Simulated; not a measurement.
Records of electronic-structure calculations.

```json
{"subject": "Tc of Gd (P6_3/mmc) from its phonons", "lattice_ang": [[3.6391, -0.0, 0.0], [-1.8195, 3.1515, 0.0], [0.0, 0.0, 5.711]], "atoms": [["Gd", 0.3333, 0.6667, 0.25], ["Gd", 0.6667, 0.3333, 0.75]], "method": "DFT PBE, scalar-relativistic, plane waves, norm-conserving pseudopotentials, 4f of the trivalent lanthanide in the core", "program": "unnamed code", "settings_of_one_run": "cutoff 707.496 eV, 12×12×6 k-mesh, Methfessel-Paxton occupations, smearing width 0.2 eV, 18×18×12 scattering mesh, 3×3×2 q-mesh", "cost": "8 runs, 21 min in all on 4 threads of Arm Neoverse V2, shared host (the runs of this entry)", "notes": "This run has no spin polarisation, although Gd can carry a moment. The program’s warnings: eigensolver not converged. The resistivity is not converged: the component that moves most changes by 20 % between the two finest meshes at 300 K. By the run’s own test λ is not converged in the fine mesh: it moves by 4 % between the two finest. The run’s transport test calls it not converged in the mesh; ρ(300 K) moves by 20 % in the component that moves most. μ* is a typed number, phonons are harmonic, and spin fluctuations are left out; at μ* = 0.13 McMillan’s formula turns 1 % in λ into about 2.0 % in Tc.", "results": {"meshes": "q 3×3×2, k 12×12×6, scattering 18×18×12", "coupling_constant_lambda": "0.914", "log_mean_phonon_energy_omega_log": "7.58 meV", "allen_dynes_tc_at_mu_star_0p1": "5.57 K", "allen_dynes_tc_at_mu_star_0p13": "4.65 K", "anisotropic_eliashberg_tc_at_mu_star_0p1": "5.49 K", "anisotropic_eliashberg_tc_at_mu_star_0p13": "4.5 K"}}
```

[Logs are printed without paths, hosts, clocks, repeated set-up lines and the standing remarks that a program may print on its own settings, such as how far it seeks lower states.]

[Hosts, paths, dates, database ids (printed as entryN), source tags and the programs' standing remarks are cut or masked in the printed files.]
